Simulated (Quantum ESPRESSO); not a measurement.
## Be3N2 (P6_3/mmc): cell and dielectric tensors by ph.x

Aim: the relaxed cell of Be3N2 (P6_3/mmc) and its electronic and static dielectric tensors, which screen a charged defect from its periodic copies.

Program: Quantum ESPRESSO 7.5. Level of theory: Quantum ESPRESSO plane-wave DFT, PBEsol, GBRV 1.5 PBEsol potentials. Results are calculated unless marked as measured.

## 1. Starting point

It takes space group P6_3/mmc (No. 194, hexagonal). The conventional cell has a = 2.842 Å, b = 2.842 Å, c = 9.747 Å, α = 90.00°, β = 90.00°, γ = 120.00°. Nearest to Be lie 4 N at 1.67 to 1.81 Å. Nearest to Be lie 3 N at 1.64 Å. N has 6 Be at 1.81 Å nearest. Nearest to N lie 5 Be at 1.64 to 1.67 Å. Farther neighbours and most contacts between anions are not listed.

## 2. Relaxing cell and atoms

Linear response needs a structure at rest, so cell and atoms are relaxed first, and a last SCF run takes the basis of the final cell.

pw.in reads:

```
&CONTROL
  calculation = 'vc-relax'
  prefix = 'pwscf'
  outdir = './tmp'
  pseudo_dir = './pseudo'
  tprnfor = .true.
  tstress = .true.
  disk_io = 'low'
  nstep = 70
  forc_conv_thr = 0.00019
  etot_conv_thr = 0.0001
/
&SYSTEM
  ibrav = 0
  nat = 10
  ntyp = 2
  ecutwfc = 40
  ecutrho = 324
  nbnd = 26
  occupations = 'fixed'
/
&ELECTRONS
  conv_thr = 1d-08
  electron_maxstep = 100
  mixing_beta = 0.5
/
&IONS
  ion_dynamics = 'bfgs'
/
&CELL
  press_conv_thr = 0.3
/
ATOMIC_SPECIES
Be     9.0122 be_pbesol_v1.4.uspp.F.UPF
N     14.0070 n_pbesol_v1.2.uspp.F.UPF
CELL_PARAMETERS angstrom
   2.8416792000    0.0000000000    0.0000000000
  -1.4208396000    2.4609664000    0.0000000000
   0.0000000000    0.0000000000    9.7468410000
ATOMIC_POSITIONS crystal
Be     0.3333333300    0.6666666700    0.0784859700
Be     0.6666666700    0.3333333300    0.5784859700
Be     0.6666666700    0.3333333300    0.9215140300
Be     0.3333333300    0.6666666700    0.4215140300
Be     0.0000000000    0.0000000000    0.2500000000
Be     0.0000000000    0.0000000000    0.7500000000
N      0.0000000000    0.0000000000    0.0000000000
N      0.0000000000    0.0000000000    0.5000000000
N      0.3333333300    0.6666666700    0.2500000000
N      0.6666666700    0.3333333300    0.7500000000
K_POINTS automatic
11 11 3 0 0 0
```

Run with:

```console
$ OMP_NUM_THREADS=1 mpirun -n 4 pw.x -nk 4 -in pw.in > pw.out
```

The log of the run:

```text
[shortened: banners, details of potentials and solvers, and blank lines are left out]
     Message from routine setup:
     using ibrav=0 with symmetry is DISCOURAGED, use correct ibrav instead
     K-points division:     npool     =       4
     G-vector sticks info
     bravais-lattice index     =            0
     lattice parameter (alat)  =       5.3700  a.u.
     unit-cell volume          =     459.9824 (a.u.)^3
     number of atoms/cell      =           10
     number of atomic types    =            2
     number of electrons       =        44.00
     number of Kohn-Sham states=           26
     kinetic-energy cutoff     =      40.0000  Ry
     charge density cutoff     =     324.0000  Ry
     scf convergence threshold =      1.0E-08
     mixing beta               =       0.5000
     number of iterations used =            8  plain     mixing
     energy convergence thresh.=      1.0E-04
     force convergence thresh. =      1.9E-04
     press convergence thresh. =      3.0E-01
     Exchange-correlation= SLA  PW   PSX  PSC
                           (   1   4  10   8   0   0   0)
     nstep                     =           70
     crystal axes: (cart. coord. in units of alat)
               a(1) = (   1.000000   0.000000   0.000000 )
               a(2) = (  -0.500000   0.866025   0.000000 )
               a(3) = (   0.000000   0.000000   3.429958 )
     PseudoPot. # 1 for Be read from file:
     be_pbesol_v1.4.uspp.F.UPF
     Pseudo is Ultrasoft, Zval =  4.0
[...]
PseudoPot. # 2 for N  read from file:
     n_pbesol_v1.2.uspp.F.UPF
     Pseudo is Ultrasoft + core correction, Zval =  5.0
     atomic species   valence    mass     pseudopotential
     Be                4.00     9.01220     Be( 1.00)
     N                 5.00    14.00700     N ( 1.00)
     24 Sym. Ops., with inversion, found (12 have fractional translation)
     site n.     atom                  positions (alat units)
         1        Be     tau(   1) = (  -0.0000000   0.5773503   0.2692036  )
         2        Be     tau(   2) = (   0.5000000   0.2886751   1.9841827  )
[...]
number of k points=    32
                       cart. coord. in units 2pi/alat
        k(    1) = (   0.0000000   0.0000000   0.0000000), wk =   0.0055096
        k(    2) = (   0.0000000   0.0000000   0.0971829), wk =   0.0110193
[...]
Dense  grid:    45333 G-vectors     FFT dimensions: (  32,  32, 108)
     Smooth grid:    15699 G-vectors     FFT dimensions: (  24,  24,  80)
     starting charge      43.9990, renormalised to      44.0000
     Self-consistent Calculation
     iteration #  1     ecut=    40.00 Ry     beta= 0.50
     total energy              =    -249.37697096 Ry
     estimated scf accuracy    <       1.47040382 Ry
     iteration #  2     ecut=    40.00 Ry     beta= 0.50
[...]
total energy              =    -249.78841162 Ry
     estimated scf accuracy    <       0.00000011 Ry
     iteration # 10     ecut=    40.00 Ry     beta= 0.50
[...]
k = 0.0000 0.0000 0.0000 (  1993 PWs)   bands (ev):
   -89.2607 -89.2602 -89.2479 -89.2473 -88.0074 -88.0072  -8.0500  -7.5254
    -6.8249  -5.8989   0.6533   2.9837   4.7724   7.1139   7.1139   7.4864
[...]
k = 0.0000 0.0000 0.0972 (  2005 PWs)   bands (ev):
   -89.2605 -89.2602 -89.2479 -89.2478 -88.0074 -88.0074  -7.9631  -7.7268
    -6.5324  -6.0965   1.0623   2.0964   5.8203   7.1742   7.1742   7.2439
[...]
[... the bands of further k-points are left out ...]
     highest occupied, lowest unoccupied level (ev):     8.2994   11.6289
!    total energy              =    -249.78841164 Ry
     estimated scf accuracy    <          4.3E-09 Ry
[...]
convergence has been achieved in  10 iterations
     Forces acting on atoms (cartesian axes, Ry/au):
     atom    1 type  1   force =     0.00000000    0.00000000   -0.00219206
     atom    2 type  1   force =    -0.00000000   -0.00000000   -0.00219206
[...]
Total force =     0.004384     Total SCF correction =     0.000016
          total   stress  (Ry/bohr**3)                   (kbar)     P=      -11.60
  -0.00006200   0.00000000   0.00000000           -9.12        0.00        0.00
   0.00000000  -0.00006200   0.00000000            0.00       -9.12        0.00
[...]
number of scf cycles    =   1
     number of bfgs steps    =   0
     enthalpy           new  =    -249.7884116383 Ry
     new trust radius        =       0.0120759399 bohr
[...]
new unit-cell volume =    457.26657 a.u.^3 (    67.75992 Ang^3 )
[...]
CELL_PARAMETERS (angstrom)
   2.837274525   0.000000000   0.000000000
  -1.418637262   2.457151839   0.000000000
[...]
ATOMIC_POSITIONS (crystal)
Be               0.3333333300        0.6666666700        0.0783669585
Be               0.6666666700        0.3333333300        0.5783669585
[...]
Self-consistent Calculation
[...]
k = 0.0000 0.0000 0.0000 (  1993 PWs)   bands (ev):
[...]
k =-0.0000-0.0000 0.0975 (  2005 PWs)   bands (ev):
[...]
[... the bands of further k-points are left out ...]
     highest occupied, lowest unoccupied level (ev):     8.3657   11.7156
!    total energy              =    -249.78855150 Ry
[...]
convergence has been achieved in   6 iterations
     Forces acting on atoms (cartesian axes, Ry/au):
[...]
Total force =     0.001149     Total SCF correction =     0.000002
          total   stress  (Ry/bohr**3)                   (kbar)     P=        0.41
[...]
number of scf cycles    =   3
     number of bfgs steps    =   2
     enthalpy           old  =    -249.7885399949 Ry
     enthalpy           new  =    -249.7885515043 Ry
     CASE: enthalpy          _new < enthalpy          _old
     new trust radius        =       0.0009775624 bohr
[...]
new unit-cell volume =    457.42051 a.u.^3 (    67.78273 Ang^3 )
[...]
CELL_PARAMETERS (angstrom)
[...]
ATOMIC_POSITIONS (crystal)
[...]
Self-consistent Calculation
[...]
c_bands:  1 eigenvalues not converged
[...]
End of self-consistent calculation
          k = 0.0000 0.0000 0.0000 (  1993 PWs)   bands (ev):
   -89.1826 -89.1822 -89.1693 -89.1687 -87.9224 -87.9223  -8.0295  -7.5080
    -6.7729  -5.8408   0.6918   3.0540   4.8355   7.1501   7.1501   7.5136
[...]
k =-0.0000-0.0000 0.0975 (  2005 PWs)   bands (ev):
   -89.1825 -89.1822 -89.1692 -89.1692 -87.9225 -87.9225  -7.9423  -7.7064
    -6.4815  -6.0414   1.1062   2.1531   5.8955   7.2103   7.2103   7.3281
[...]
[... the bands of further k-points are left out ...]
     highest occupied, lowest unoccupied level (ev):     8.3643   11.7164
!    total energy              =    -249.78846917 Ry
[...]
The total energy is the sum of the following terms:
     one-electron contribution =     -92.76929625 Ry
     hartree contribution      =      42.93377755 Ry
     xc contribution           =     -51.85727281 Ry
     ewald contribution        =    -148.09567765 Ry
     convergence has been achieved in  12 iterations
     Forces acting on atoms (cartesian axes, Ry/au):
     atom    1 type  1   force =     0.00000000    0.00000000   -0.00003713
     atom    2 type  1   force =     0.00000000   -0.00000000   -0.00003713
[...]
Total force =     0.000074     Total SCF correction =     0.000000
          total   stress  (Ry/bohr**3)                   (kbar)     P=       -0.29
  -0.00000197   0.00000000   0.00000000           -0.29        0.00        0.00
  -0.00000000  -0.00000197   0.00000000           -0.00       -0.29        0.00
[...]
JOB DONE.
```

It took 34 s on 4 MPI ranks of Arm Neoverse V2, shared host; peak memory 0.4 GiB; 2.3 min of CPU time.

The volume goes from 68.16 to 67.78 Å³, a change of -0.6 %.

## 3. Response to a field and to displacements

After an SCF run on the relaxed cell, ph.x solves the response to a uniform field (electronic tensor, Born charges) and to each displacement at the zone centre; dynmat.x imposes the sum rule and adds the polar modes' share, which gives the static tensor.

pw.in reads:

```
&CONTROL
  calculation = 'scf'
  prefix = 'pwscf'
  outdir = './tmp'
  pseudo_dir = './pseudo'
  tprnfor = .true.
  disk_io = 'low'
/
&SYSTEM
  ibrav = 0
  nat = 10
  ntyp = 2
  ecutwfc = 40
  ecutrho = 324
  nbnd = 26
  occupations = 'fixed'
/
&ELECTRONS
  conv_thr = 1d-08
  electron_maxstep = 100
  mixing_beta = 0.5
/
ATOMIC_SPECIES
Be     9.0122 be_pbesol_v1.4.uspp.F.UPF
N     14.0070 n_pbesol_v1.2.uspp.F.UPF
CELL_PARAMETERS angstrom
   2.8387446411    0.0000000000    0.0000000000
  -1.4193723206    2.4584249975    0.0000000000
   0.0000000000    0.0000000000    9.7126053818
ATOMIC_POSITIONS crystal
Be     0.3333333300    0.6666666700    0.0782303007
Be     0.6666666700    0.3333333300    0.5782303007
Be     0.6666666700    0.3333333300    0.9217696993
Be     0.3333333300    0.6666666700    0.4217696993
Be     0.0000000000    0.0000000000    0.2500000000
Be     0.0000000000    0.0000000000    0.7500000000
N      0.0000000000    0.0000000000    0.0000000000
N      0.0000000000    0.0000000000    0.5000000000
N      0.3333333300    0.6666666700    0.2500000000
N      0.6666666700    0.3333333300    0.7500000000
K_POINTS automatic
10 10 4 0 0 0
```

ph.in reads:

```
dielectric tensors
&INPUTPH
  prefix = 'pwscf'
  outdir = './tmp'
  tr2_ph = 1d-15
  epsil = .true.
  trans = .true.
  fildyn = 'dyn'
  alpha_mix(1) = 0.5
/
0.0 0.0 0.0
```

dynmat.in reads:

```
&INPUT
  fildyn = 'dyn'
  asr = 'crystal'
  lperm = .true.
/
```

Run with:

```console
$ OMP_NUM_THREADS=1 mpirun -n 4 pw.x -nk 4 -in pw.in > pw.out
$ OMP_NUM_THREADS=1 mpirun -n 4 ph.x -nk 4 -in ph.in > ph.out
$ OMP_NUM_THREADS=1 dynmat.x -in dynmat.in > dynmat.out
```

The log of the run:

```text
[shortened: banners, details of potentials and solvers, and blank lines are left out]
[banner, memory and clock lines left out]
     ./tmp/pwscf.save/
     IMPORTANT: XC functional enforced from input :
     Exchange-correlation= PBESOL
                           (   1   4  10   8   0   0   0)
     Any further DFT definition will be discarded
     Please, verify this is what you really want
     G-vector sticks info
     Number and degeneracy of irreps per q-point
       N         xq(1)         xq(2)         xq(3)   N irreps
       1   0.000000000   0.000000000   0.000000000      20
        1   1   1   1   2   2   2   2   1   1   1   1   1   1   2   2   2   2
   2   2
     Calculation of q =    0.0000000   0.0000000   0.0000000
     dielectric tensors
     bravais-lattice index     =            0
     lattice parameter (alat)  =       5.3644  a.u.
     unit-cell volume          =     457.4205 (a.u.)^3
     number of atoms/cell      =           10
     number of atomic types    =            2
     kinetic-energy cut-off    =      40.0000  Ry
     charge density cut-off    =     324.0000  Ry
     convergence threshold     =      1.0E-15
     beta                      =       0.5000
     number of iterations used =            4
     Exchange-correlation= PBESOL
                           (   1   4  10   8   0   0   0)
     crystal axes: (cart. coord. in units of alat)
               a(1) = (  1.0000  0.0000  0.0000 )
               a(2) = ( -0.5000  0.8660  0.0000 )
               a(3) = (  0.0000  0.0000  3.4214 )
     Atoms inside the unit cell:
     site n.  atom      mass           positions (alat units)
        1  Be      9.0122   tau(    1) = (   -0.00000    0.57735    0.26766  )
        2  Be      9.0122   tau(    2) = (    0.50000    0.28868    1.97838  )
        3  Be      9.0122   tau(    3) = (    0.50000    0.28868    3.15378  )
        4  Be      9.0122   tau(    4) = (   -0.00000    0.57735    1.44306  )
        5  Be      9.0122   tau(    5) = (    0.00000    0.00000    0.85536  )
        6  Be      9.0122   tau(    6) = (    0.00000    0.00000    2.56608  )
        7  N      14.0070   tau(    7) = (    0.00000    0.00000    0.00000  )
        8  N      14.0070   tau(    8) = (    0.00000    0.00000    1.71072  )
        9  N      14.0070   tau(    9) = (   -0.00000    0.57735    0.85536  )
       10  N      14.0070   tau(   10) = (    0.50000    0.28868    2.56608  )
     Computing dynamical matrix for
                    q = (   0.0000000   0.0000000   0.0000000 )
     25 Sym.Ops. (with q -> -q+G )
     G cutoff =  236.1759  (  45129 G-vectors)     FFT grid: ( 32, 32,108)
     G cutoff =  116.6301  (  15673 G-vectors)  smooth grid: ( 24, 24, 80)
     number of k points=    42
                       cart. coord. in units 2pi/alat
        k(    1) = (   0.0000000   0.0000000   0.0000000), wk =   0.0050000
[... left out ...]
     PseudoPot. # 1 for Be read from file:
     be_pbesol_v1.4.uspp.F.UPF
     Pseudo is Ultrasoft, Zval =  4.0
[...]
PseudoPot. # 2 for N  read from file:
     n_pbesol_v1.2.uspp.F.UPF
     Pseudo is Ultrasoft + core correction, Zval =  5.0
     Mode symmetry, D_6h(6/mmm) point group:
     Electric field:
[... left out ...]
[... left out ...]
     Self-consistent Calculation
[... left out ...]
     Self-consistent Calculation
[... left out ...]
     Self-consistent Calculation
[... left out ...]
     Self-consistent Calculation
[... left out ...]
          Dielectric constant in cartesian axis
          (       4.538972685       0.000000000       0.000000000 )
          (       0.000000000       4.538972617      -0.000000000 )
          (       0.000000000       0.000000000       5.471287467 )
[... left out ...]
     freq (    1) =      -1.313638 [THz] =     -43.818248 [cm-1]
     freq (    2) =      -1.313638 [THz] =     -43.818248 [cm-1]
     freq (    3) =       1.178689 [THz] =      39.316832 [cm-1]
     freq (    4) =       6.937299 [THz] =     231.403403 [cm-1]
     freq (    5) =       7.018055 [THz] =     234.097109 [cm-1]
     freq (    6) =       7.018055 [THz] =     234.097111 [cm-1]
     freq (    7) =       7.547095 [THz] =     251.743989 [cm-1]
     freq (    8) =       7.547095 [THz] =     251.743991 [cm-1]
     freq (    9) =       9.997386 [THz] =     333.476899 [cm-1]
     freq (   10) =      10.362585 [THz] =     345.658615 [cm-1]
     freq (   11) =      10.362585 [THz] =     345.658618 [cm-1]
     freq (   12) =      12.432864 [THz] =     414.715708 [cm-1]
     freq (   13) =      15.908459 [THz] =     530.649089 [cm-1]
     freq (   14) =      15.908460 [THz] =     530.649095 [cm-1]
     freq (   15) =      15.912750 [THz] =     530.792220 [cm-1]
     freq (   16) =      15.912751 [THz] =     530.792225 [cm-1]
     freq (   17) =      16.156411 [THz] =     538.919878 [cm-1]
     freq (   18) =      16.156412 [THz] =     538.919883 [cm-1]
     freq (   19) =      16.175879 [THz] =     539.569229 [cm-1]
     freq (   20) =      16.175879 [THz] =     539.569234 [cm-1]
     freq (   21) =      20.030997 [THz] =     668.162134 [cm-1]
     freq (   22) =      21.052873 [THz] =     702.248246 [cm-1]
     freq (   23) =      25.022276 [THz] =     834.653271 [cm-1]
     freq (   24) =      26.590567 [THz] =     886.965827 [cm-1]
     freq (   25) =      27.798916 [THz] =     927.272040 [cm-1]
     freq (   26) =      28.835312 [THz] =     961.842481 [cm-1]
     freq (   27) =      28.835312 [THz] =     961.842490 [cm-1]
     freq (   28) =      28.846065 [THz] =     962.201166 [cm-1]
     freq (   29) =      28.846066 [THz] =     962.201175 [cm-1]
     freq (   30) =      33.331072 [THz] =    1111.804894 [cm-1]
[... left out ...]
     freq (   1-   2) =        -43.8  [cm-1]   --> E_1u            I
     freq (   3-   3) =         39.3  [cm-1]   --> A_2u            I
     freq (   4-   4) =        231.4  [cm-1]   --> A_2u            I
     freq (   5-   6) =        234.1  [cm-1]   --> E_2g            R
     freq (   7-   8) =        251.7  [cm-1]   --> E_2u
     freq (   9-   9) =        333.5  [cm-1]   --> B_1g
     freq (  10-  11) =        345.7  [cm-1]   --> E_1u            I
     freq (  12-  12) =        414.7  [cm-1]   --> B_2u
     freq (  13-  14) =        530.6  [cm-1]   --> E_1g            R
     freq (  15-  16) =        530.8  [cm-1]   --> E_2g            R
     freq (  17-  18) =        538.9  [cm-1]   --> E_2u
     freq (  19-  20) =        539.6  [cm-1]   --> E_1u            I
     freq (  21-  21) =        668.2  [cm-1]   --> B_1g
     freq (  22-  22) =        702.2  [cm-1]   --> A_2u            I
     freq (  23-  23) =        834.7  [cm-1]   --> A_2u            I
     freq (  24-  24) =        887.0  [cm-1]   --> B_2u
     freq (  25-  25) =        927.3  [cm-1]   --> A_1g            R
     freq (  26-  27) =        961.8  [cm-1]   --> E_1u            I
     freq (  28-  29) =        962.2  [cm-1]   --> E_2g            R
     freq (  30-  30) =       1111.8  [cm-1]   --> B_1g
```

It took 19 min on 4 MPI ranks; peak memory 0.52 GiB; 78 min of CPU time.

dynmat.x ends with

```
# mode   [cm-1]    [THz]      IR
    1     -0.00   -0.0000    0.0000
    2     -0.00   -0.0000    0.0000
    3      0.00    0.0000    0.0000
    4    232.88    6.9817   46.0682
    5    234.10    7.0181    0.0000
    6    234.10    7.0181    0.0000
    7    251.74    7.5471    0.0000
    8    251.74    7.5471    0.0000
    9    333.48    9.9974    0.0000
   10    345.51   10.3580    0.0495
   11    345.51   10.3580    0.0495
   12    414.72   12.4329    0.0000
   13    530.65   15.9085    0.0000
   14    530.65   15.9085    0.0000
   15    530.79   15.9128    0.0000
   16    530.79   15.9128    0.0000
   17    538.92   16.1564    0.0000
   18    538.92   16.1564    0.0000
   19    539.47   16.1729   57.0376
   20    539.47   16.1729   57.0376
   21    668.16   20.0310    0.0000
   22    701.63   21.0343   17.6056
   23    834.49   25.0173   48.6379
   24    886.97   26.5906    0.0000
   25    927.27   27.7989    0.0000
   26    962.20   28.8461    0.0000
   27    962.20   28.8461    0.0000
   28    962.22   28.8466   29.7399
   29    962.22   28.8466   29.7399
   30   1111.80   33.3311    0.0000

Electronic dielectric permittivity tensor (relative, adimensional)
         4.538973    0.000000    0.000000
         0.000000    4.538973    0.000000
         0.000000   -0.000000    5.471287

 ... with zone-center polar mode contributions
        11.729529    0.000000    0.000000
         0.000000   11.729528   -0.000000
         0.000000   -0.000000   35.521749
```

Electronic dielectric tensor:

```
4.54 0.00 0.00
0.00 4.54 0.00
0.00 0.00 5.47
```

Static dielectric tensor:

```
11.73  0.00  0.00
 0.00 11.73  0.00
 0.00  0.00 35.52
```

Optical modes at the zone centre without the long-range field (cm⁻¹): 233, 234, 234, 252, 252, 333, 346, 346, 415, 531, 531, 531, 531, 539, 539, 539, 539, 668, 702, 834, 887, 927, 962, 962, 962, 962, 1112.

## 4. Summary of results

| Item | Value |
| --- | --- |
| electronic dielectric constant, mean | 4.85 |
| static dielectric constant, mean | 19.66 |
| lowest optical mode | 233 cm⁻¹ |
| highest optical mode without the long-range field | 1112 cm⁻¹ |

**Reading.** The electrons alone screen by 4.85 on average and the ions raise this to 19.66, so the ions give 75 % of the static constant. The static tensor is anisotropic, from 11.73 to 35.52. All optical modes are real, so the cell is stable against zone-centre distortions; other wavevectors weren't tested. Before the sum rule the lowest modes stood at -44 cm⁻¹, a measure of the numerical error of soft modes. A semilocal functional tends to give too large an electronic constant, the mesh wasn't converged for it, and all is harmonic and at 0 K.

[Logs are printed without paths, hosts, clocks, repeated set-up lines and the standing remarks that a program may print on its own settings, such as how far it seeks lower states.]

[Hosts, paths, dates, database ids (printed as entryN), source tags and the programs' standing remarks are cut or masked in the printed files.]
